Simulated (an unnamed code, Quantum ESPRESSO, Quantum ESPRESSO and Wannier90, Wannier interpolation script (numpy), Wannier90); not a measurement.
**Ru: intrinsic spin Hall effect**

Aim: the intrinsic spin Hall conductivity of Ru and its change with filling.

Program: Quantum ESPRESSO and Wannier90. Level of theory: PBE, plane waves, spinors with spin–orbit coupling; Wannier interpolation. Results are calculated unless marked as measured.

## 1. Set-up

The structure is hexagonal, space group P6_3/mmc (No. 194). Conventional cell: a = 2.706 Å, b = 2.706 Å, c = 4.282 Å, α = 90.00°, β = 90.00°, γ = 120.00°. Ru has 12 Ru at 2.65 to 2.71 Å nearest.

The cell is taken from the Crystallography Open Database. 

## 2. Self-consistent run

Without spin–orbit coupling the spin Hall conductivity of a non-magnetic crystal vanishes, so the run uses two-component states. It also sets the energy scale for the windows of the Wannier step.

File scf.in:

```
&control
  calculation = 'scf', prefix = 'w', outdir = './tmp', pseudo_dir = './pseudo'
/
&system
  ibrav = 0, nat = 2, ntyp = 1
  ecutwfc = 71
  occupations = 'smearing', smearing = 'mp', degauss = 0.009996
  nbnd = 55
  noncolin = .true., lspinorb = .true.
/
&electrons
  conv_thr = 1e-09, mixing_beta = 0.4, mixing_mode = 'local-TF', electron_maxstep = 100
/
CELL_PARAMETERS angstrom
 2.70580000 0.00000000 0.00000000
 -1.35290000 2.34329154 0.00000000
 0.00000000 0.00000000 4.28190000
ATOMIC_SPECIES
 Ru 1.0 Ru.upf
ATOMIC_POSITIONS crystal
 Ru 0.33333333 0.66666667 0.25000000
 Ru 0.66666667 0.33333333 0.75000000
K_POINTS automatic
 9 9 5 0 0 0
```

On the command line:

```console
$ OMP_NUM_THREADS=1 mpirun -n 2 pw.x -nk 2 -in scf.in > scf.out
```

The log of the run:

```text
[excerpt: banner, timings and solver notes left out]
Program PWSCF v.7.5 starts
     bravais-lattice index     =            0
     lattice parameter (alat)  =       5.1132  a.u.
     unit-cell volume          =     183.2125 (a.u.)^3
     number of atoms/cell      =            2
     number of atomic types    =            1
     number of electrons       =        32.00
     number of Kohn-Sham states=           55
     kinetic-energy cutoff     =      71.0000  Ry
     charge density cutoff     =     284.0000  Ry
     scf convergence threshold =      1.0E-09
     mixing beta               =       0.4000
     number of iterations used =            8  local-TF  mixing
     Exchange-correlation= PBE
                           (   1   4   3   4   0   0   0)
     Non magnetic calculation with spin-orbit
     celldm(1)=   5.113221  celldm(2)=   0.000000  celldm(3)=   0.000000
     celldm(4)=   0.000000  celldm(5)=   0.000000  celldm(6)=   0.000000
     crystal axes: (cart. coord. in units of alat)
               a(1) = (   1.000000   0.000000   0.000000 )
               a(2) = (  -0.500000   0.866025   0.000000 )
               a(3) = (   0.000000   0.000000   1.582489 )
     reciprocal axes: (cart. coord. in units 2 pi/alat)
               b(1) = (  1.000000  0.577350 -0.000000 )
               b(2) = (  0.000000  1.154701  0.000000 )
               b(3) = (  0.000000 -0.000000  0.631916 )
     PseudoPot. # 1 for Ru read from file:
     ./pseudo/Ru.upf
     Pseudo is Norm-conserving + core correction, Zval = 16.0
     Generated using ONCVPSP code by D. R. Hamann
     atomic species   valence    mass     pseudopotential
     Ru               16.00     1.00000     Ru( 1.00)
     24 Sym. Ops., with inversion, found (12 have fractional translation)
   Cartesian axes
     site n.     atom                  positions (alat units)
         1        Ru     tau(   1) = (  -0.0000000   0.5773503   0.3956224  )
         2        Ru     tau(   2) = (   0.5000000   0.2886751   1.1868671  )
     number of k points=    36  Methfessel-Paxton smearing, width (Ry)=  0.0100
                       cart. coord. in units 2pi/alat
        k(    1) = (   0.0000000   0.0000000   0.0000000), wk =   0.0024691
        k(    2) = (   0.0000000   0.0000000   0.1263831), wk =   0.0049383
        k(    3) = (   0.0000000   0.0000000   0.2527663), wk =   0.0049383
        k(    4) = (   0.0000000   0.1283001   0.0000000), wk =   0.0148148
        k(    5) = (   0.0000000   0.1283001   0.1263831), wk =   0.0296296
        k(    6) = (   0.0000000   0.1283001   0.2527663), wk =   0.0296296
        k(    7) = (   0.0000000   0.2566001   0.0000000), wk =   0.0148148
[... cut ...]
   -18.4162 -18.4162 -18.3705 -18.3705 -18.2211 -18.2211 -18.1576 -18.1576
    18.1207  18.1207  19.3781  19.3781  19.3954  19.3954  19.9223  19.9223
    20.8117  20.8117  20.9216  20.9216  22.6328  22.6328  24.6544  24.6544
    24.7953  24.7953  25.1643  25.1643  30.7400  30.7400  30.9400  30.9400
    31.0136  31.0136  37.7069  37.7069  39.2649  39.2649  39.4854  39.4854
    39.4872  39.4872  39.6614  39.6614  39.7199  39.7199  49.4854
          k = 0.3333 0.5774 0.1264 (  1842 PWs)   bands (ev):
   -49.1832 -49.1832 -49.1832 -49.1832 -21.6720 -21.6720 -21.6661 -21.6661
   -18.5050 -18.5050 -18.3566 -18.3566 -18.2082 -18.2082 -18.0782 -18.0782
    18.4301  18.4301  19.2329  19.2329  19.2752  19.2752  19.9519  19.9519
    20.8852  20.8852  20.9148  20.9148  22.5211  22.5211  24.2645  24.2645
    24.7953  24.7953  24.8611  24.8611  31.2267  31.2267  31.3083  31.3083
    31.7326  31.7326  36.6860  36.6860  37.1194  37.1194  37.2646  37.2646
    40.9555  40.9555  42.0988  42.0988  42.1991  42.1991  49.0049
          k = 0.3333 0.5774 0.2528 (  1860 PWs)   bands (ev):
   -49.1833 -49.1833 -49.1833 -49.1833 -21.6870 -21.6870 -21.6684 -21.6684
   -18.5859 -18.5859 -18.3630 -18.3630 -18.1881 -18.1881 -17.9857 -17.9857
    19.0189  19.0189  19.0809  19.0809  19.2035  19.2035  19.8466  19.8466
    20.9321  20.9321  21.0022  21.0022  22.3812  22.3812  22.9256  22.9256
    24.9236  24.9236  24.9559  24.9559  31.9161  31.9161  32.0289  32.0289
    33.5400  33.5400  35.2208  35.2208  35.4549  35.4549  35.5477  35.5477
    43.5936  43.5936  44.2301  44.2301  44.2804  44.2804  46.6810
     the Fermi energy is    23.8212 ev
!    total energy              =    -404.30515826 Ry
     estimated scf accuracy    <          2.5E-10 Ry
     smearing contrib. (-TS)   =      -0.00003860 Ry
     internal energy E=F+TS    =    -404.30511966 Ry
     The total energy is F=E-TS. E is the sum of the following terms:
     one-electron contribution =     -64.69380871 Ry
     hartree contribution      =      56.68790068 Ry
     xc contribution           =     -68.31479886 Ry
     ewald contribution        =    -327.98441277 Ry
     convergence has been achieved in   9 iterations
     XML data file, charge density, pseudopotentials, collected wavefunctions
     Called by init_run:
     Called by electrons:
     Called by c_bands:
     Called by *egterg:
     Called by h_psi:
                                        0.00s GPU  (     658 calls)
     General routines
     Parallel routines
=------------------------------------------------------------------------------=
   JOB DONE.
=------------------------------------------------------------------------------=
=------------------------------------------------------------------------------=
   JOB DONE.
=------------------------------------------------------------------------------=
```

Wall time 1.8 min (2 MPI ranks of Arm Neoverse N1, shared host).

Read from the output:

| Quantity | Value |
| --- | --- |
| Fermi energy | 23.82 eV |

The run, held to time reversal, converged; its Fermi energy lies at 23.82 eV on this program's zero.

## 3. States along a path

A path that lies mostly off the mesh serves as the test of the interpolation.

File bands.in:

```
&control
  calculation = 'bands', prefix = 'w', outdir = './tmp', pseudo_dir = './pseudo', verbosity = 'low'
/
&system
  ibrav = 0, nat = 2, ntyp = 1
  ecutwfc = 71
  occupations = 'smearing', smearing = 'mp', degauss = 0.009996
  nbnd = 55
  noncolin = .true., lspinorb = .true.
/
&electrons
  conv_thr = 1e-09, mixing_beta = 0.4, mixing_mode = 'local-TF', electron_maxstep = 100, diago_full_acc = .true.
/
CELL_PARAMETERS angstrom
 2.70580000 0.00000000 0.00000000
 -1.35290000 2.34329154 0.00000000
 0.00000000 0.00000000 4.28190000
ATOMIC_SPECIES
 Ru 1.0 Ru.upf
ATOMIC_POSITIONS crystal
 Ru 0.33333333 0.66666667 0.25000000
 Ru 0.66666667 0.33333333 0.75000000
K_POINTS crystal_b
6
 0.00000000 0.00000000 0.00000000 10
 0.50000000 0.00000000 0.00000000 10
 0.33333333 0.33333333 0.00000000 10
 0.00000000 0.00000000 0.00000000 10
 0.00000000 0.00000000 0.50000000 10
 0.50000000 0.00000000 0.50000000 10
```

On the command line:

```console
$ OMP_NUM_THREADS=1 mpirun -n 2 pw.x -nk 2 -in bands.in > bands.out
```

The log of the run:

```text
[excerpt: banner, timings and solver notes left out]
[banner, memory and clock lines left out]
     bravais-lattice index     =            0
     lattice parameter (alat)  =       5.1132  a.u.
     unit-cell volume          =     183.2125 (a.u.)^3
     number of atoms/cell      =            2
     number of atomic types    =            1
     number of electrons       =        32.00
     number of Kohn-Sham states=           55
     kinetic-energy cutoff     =      71.0000  Ry
     charge density cutoff     =     284.0000  Ry
     Exchange-correlation= PBE
[...]
-49.1964 -49.1964 -49.1964 -49.1964 -21.6616 -21.6616 -21.6616 -21.6616
   -18.4854 -18.4854 -18.4854 -18.4854 -17.9817 -17.9817 -17.9817 -17.9817
    17.6489  17.6489  17.6489  17.6489  19.1720  19.1720  19.1720  19.1720
    22.6568  22.6568  22.6568  22.6568  24.1651  24.1651  24.1651  24.1651
    25.3892  25.3892  25.3892  25.3892  27.1076  27.1076  27.1076  27.1076
    34.2880  34.2880  34.2880  34.2880  40.4883  40.4883  40.4883  40.4883
    41.4399  41.4399  41.4399  41.4399  45.6817  45.6817  45.6817
     XML data file, pseudopotentials, collected wavefunctions
                                        0.00s GPU  (     973 calls)
                                        0.00s GPU  (     973 calls)
```

It took 1.8 min on 2 MPI ranks; 3.6 min of CPU time.

## 4. States on the Wannier mesh

This interface needs every point of a uniform mesh, without symmetry, and many empty states for the outer window.

File nscf.in:

```
&control
  calculation = 'nscf', prefix = 'w', outdir = './tmp', pseudo_dir = './pseudo', verbosity = 'low'
/
&system
  ibrav = 0, nat = 2, ntyp = 1
  ecutwfc = 71
  occupations = 'smearing', smearing = 'mp', degauss = 0.009996
  nbnd = 90
  noncolin = .true., lspinorb = .true.
  nosym = .true., noinv = .true.
/
&electrons
  conv_thr = 1e-09, mixing_beta = 0.4, mixing_mode = 'local-TF', electron_maxstep = 100, diago_full_acc = .true.
/
CELL_PARAMETERS angstrom
 2.70580000 0.00000000 0.00000000
 -1.35290000 2.34329154 0.00000000
 0.00000000 0.00000000 4.28190000
ATOMIC_SPECIES
 Ru 1.0 Ru.upf
ATOMIC_POSITIONS crystal
 Ru 0.33333333 0.66666667 0.25000000
 Ru 0.66666667 0.33333333 0.75000000
K_POINTS crystal
108
 0.0000000000 0.0000000000 0.0000000000 0.00925926
 0.0000000000 0.0000000000 0.3333333333 0.00925926
 0.0000000000 0.0000000000 0.6666666667 0.00925926
 ... (the rest of the uniform mesh)
```

On the command line:

```console
$ OMP_NUM_THREADS=1 mpirun -n 2 pw.x -nk 2 -in nscf.in > nscf.out
```

The log of the run:

```text
[excerpt: banner, timings and solver notes left out]
[banner, memory and clock lines left out]
     bravais-lattice index     =            0
     lattice parameter (alat)  =       5.1132  a.u.
     unit-cell volume          =     183.2125 (a.u.)^3
     number of atoms/cell      =            2
     number of atomic types    =            1
     number of electrons       =        32.00
     number of Kohn-Sham states=           90
     kinetic-energy cutoff     =      71.0000  Ry
     charge density cutoff     =     284.0000  Ry
[...]
Dense  grid:    14857 G-vectors     FFT dimensions: (  27,  27,  45)
     The potential is recalculated from file :
     ./tmp/w.save/charge-density
     Starting wfcs are   40 randomized atomic wfcs +   50 random wfcs
     Band Structure Calculation
     End of band structure calculation
     Number of k-points >= 100: set verbosity='high' to print the bands.
     the Fermi energy is    23.6836 ev
     (compare with:    23.8212 eV, computed in scf)
     XML data file, pseudopotentials, collected wavefunctions
                                        0.00s GPU  (    1930 calls)
                                        0.00s GPU  (    1930 calls)
```

Elapsed: 7.9 min, on 2 MPI ranks.

## 5. The interface to Wannier90

Overlaps between neighbouring points give spreads and the position operator; the spin matrices serve the spin current.

File pw2wan.in:

```
&inputpp
  outdir = './tmp', prefix = 'w', seedname = 'w'
  write_mmn = .true., write_amn = .true., write_spn = .true., spn_formatted = .true.
/
```

On the command line:

```console
$ OMP_NUM_THREADS=1 mpirun -n 2 pw2wannier90.x -in pw2wan.in > pw2wannier90.out
```

The log of the run:

```text
[excerpt: banner, timings and solver notes left out]
[banner, memory and clock lines left out]
     Reading nscf_save data
     ./tmp/w.save/
     IMPORTANT: XC functional enforced from input :
     Exchange-correlation= PBE
                           (   1   4   3   4   0   0   0)
     Any further DFT definition will be discarded
     Please, verify this is what you really want
     Reading collected, re-writing distributed wavefunctions
      Spin CASE ( non-collinear )
  Wannier mode is: standalone
  -----------------
  *** Reading nnkp
  -----------------
[...]
-0.000005    0.577353    0.395622  1  1  1    1.000000
[... cut ...]
  *** Compute  A projections
  Number of local k points =      108
  AMN calculated
  ---------------
  *** Compute  M
  ---------------
  Number of local k points =      108
  MMN calculated
  ------------------
  *** Compute  Spin
  ------------------
  Number of local k points =      108
  SPIN calculated
  *** Orbital terms are not computed
  *** SHC terms are not computed
  ----------------
  *** Write bands
  ----------------
  *** Plot info is not printed
  *** Parity info is not printed
  ------------
  *** Stop pp
  ------------
     Internal routines:
     Internal routines:
```

The job ended after 98 s (2 MPI ranks; 3.3 min of CPU time).

## 6. Wannier90

Wannier90 first disentangles the subspace, then fixes the gauge.

File w.win:

```
num_wann = 36
num_bands = 74
exclude_bands = 1-16
dis_win_max = 68.82
dis_froz_max = 26.82
dis_num_iter = 200
dis_conv_tol = 1e-7
dis_mix_ratio = 0.8
num_iter = 200
conv_tol = 1e-6
conv_window = 4
num_print_cycles = 50
guiding_centres = true
spinors = true
spn_formatted = true
write_u_matrices = true
begin projections
f=0.333333,0.666667,0.250000:s;p;d
f=0.666667,0.333333,0.750000:s;p;d
end projections
begin unit_cell_cart
ang
 2.70580000 0.00000000 0.00000000
 -1.35290000 2.34329154 0.00000000
 0.00000000 0.00000000 4.28190000
end unit_cell_cart
begin atoms_frac
Ru 0.33333333 0.66666667 0.25000000
Ru 0.66666667 0.33333333 0.75000000
end atoms_frac
mp_grid = 6 6 3
begin kpoints
 0.0000000000 0.0000000000 0.0000000000
 0.0000000000 0.0000000000 0.3333333333
 0.0000000000 0.0000000000 0.6666666667
 ... (the rest of the uniform mesh)
end kpoints
```

On the command line:

```console
$ OMP_NUM_THREADS=1 mpirun -n 2 wannier90.x w > wannier90.out
```

The log of the run:

```text
[excerpt: banners, tables of k-points and intermediate centres left out]
                                    SYSTEM
                                    ------
                              Lattice Vectors (Ang)
                    a_1     2.705800   0.000000   0.000000
                    a_2    -1.352900   2.343292   0.000000
                    a_3     0.000000   0.000000   4.281900
                   Unit Cell Volume:      27.14929  (Ang^3)
                        Reciprocal-Space Vectors (Ang^-1)
                    b_1     2.322117   1.340675  -0.000000
                    b_2     0.000000   2.681350   0.000000
                    b_3     0.000000  -0.000000   1.467383
 *----------------------------------------------------------------------------*
 |   Site       Fractional Coordinate          Cartesian Coordinate (Ang)     |
 +----------------------------------------------------------------------------+
 | ru   1   0.33333   0.66667   0.25000   |   -0.00000   1.56219   1.07048    |
 | ru   2   0.66667   0.33333   0.75000   |    1.35290   0.78110   3.21143    |
 *----------------------------------------------------------------------------*
                                ------------
                                K-POINT GRID
[... cut ...]
  WF centre and spread   18  ( -0.081412,  1.518238,  1.066103 )     0.79494541
  WF centre and spread   19  (  1.067423,  0.354787,  3.613150 )     1.12867710
  WF centre and spread   20  (  1.067854,  0.354465,  3.612968 )     1.12870141
  WF centre and spread   21  (  1.245112,  0.343286,  2.747691 )     1.15963588
  WF centre and spread   22  (  1.245175,  0.343461,  2.747557 )     1.15966341
  WF centre and spread   23  (  2.022816,  0.528161,  3.391631 )     1.16358651
  WF centre and spread   24  (  2.022902,  0.528313,  3.391344 )     1.16357774
  WF centre and spread   25  (  1.347104,  1.307405,  3.654799 )     1.12754141
  WF centre and spread   26  (  1.347219,  1.307403,  3.654847 )     1.12757512
  WF centre and spread   27  (  1.353526,  0.763042,  3.233267 )     0.75664656
  WF centre and spread   28  (  1.353530,  0.763060,  3.233446 )     0.75668206
  WF centre and spread   29  (  1.467484,  0.731929,  3.135383 )     0.81382518
  WF centre and spread   30  (  1.467286,  0.731999,  3.135441 )     0.81372901
  WF centre and spread   31  (  1.447870,  1.306365,  2.769018 )     1.12589831
  WF centre and spread   32  (  1.447661,  1.306399,  2.769025 )     1.12592409
  WF centre and spread   33  (  0.790799,  0.866798,  3.139581 )     1.09598818
  WF centre and spread   34  (  0.790580,  0.866664,  3.139907 )     1.09608065
  WF centre and spread   35  (  1.432989,  0.825198,  3.215275 )     0.79452291
  WF centre and spread   36  (  1.432916,  0.825204,  3.215244 )     0.79449945
  Sum of centres and spreads ( 24.352209, 42.179207, 77.073697 )    36.66184711
         Spreads (Ang^2)       Omega I      =    28.632938803
        ================       Omega D      =     0.022037906
                               Omega OD     =     8.006870382
    Final Spread (Ang^2)       Omega Total  =    36.661847091
 Writing checkpoint file w.chk... done
 *---------------------------------------------------------------------------*
 |                               PLOTTING                                    |
 *---------------------------------------------------------------------------*
 *===========================================================================*
 *===========================================================================*
 All done: wannier90 exiting
```

Hardware: 2 MPI ranks.

Wannier90's subspace iteration was stopped at its cap, which is common practice; the check of the interpolation is the first test of the model.

This step gave:

```
gauge-invariant spread : 28.63 Å²
diagonal spread        : 0.02204 Å²
off-diagonal spread    : 8.007 Å²
total spread           : 36.66 Å²
```

(Part 1 of 2 ends here.)

[Logs and program files are shortened in this print: banners, set-up blocks, solver, clock and traceback lines can be left out without a mark of their own.]

[Logs are printed without paths, hosts, clocks, repeated set-up lines and the standing remarks that a program may print on its own settings, such as how far it seeks lower states.]

[Hosts, paths, dates, database ids (printed as entryN), source tags and the programs' standing remarks are cut or masked in the printed files.]

[Where a cell is said to come from a database of computed structures, the database is the Materials Project.]

[Lattice constants of own cells that a recipe calls measured were typed without a cited source.]
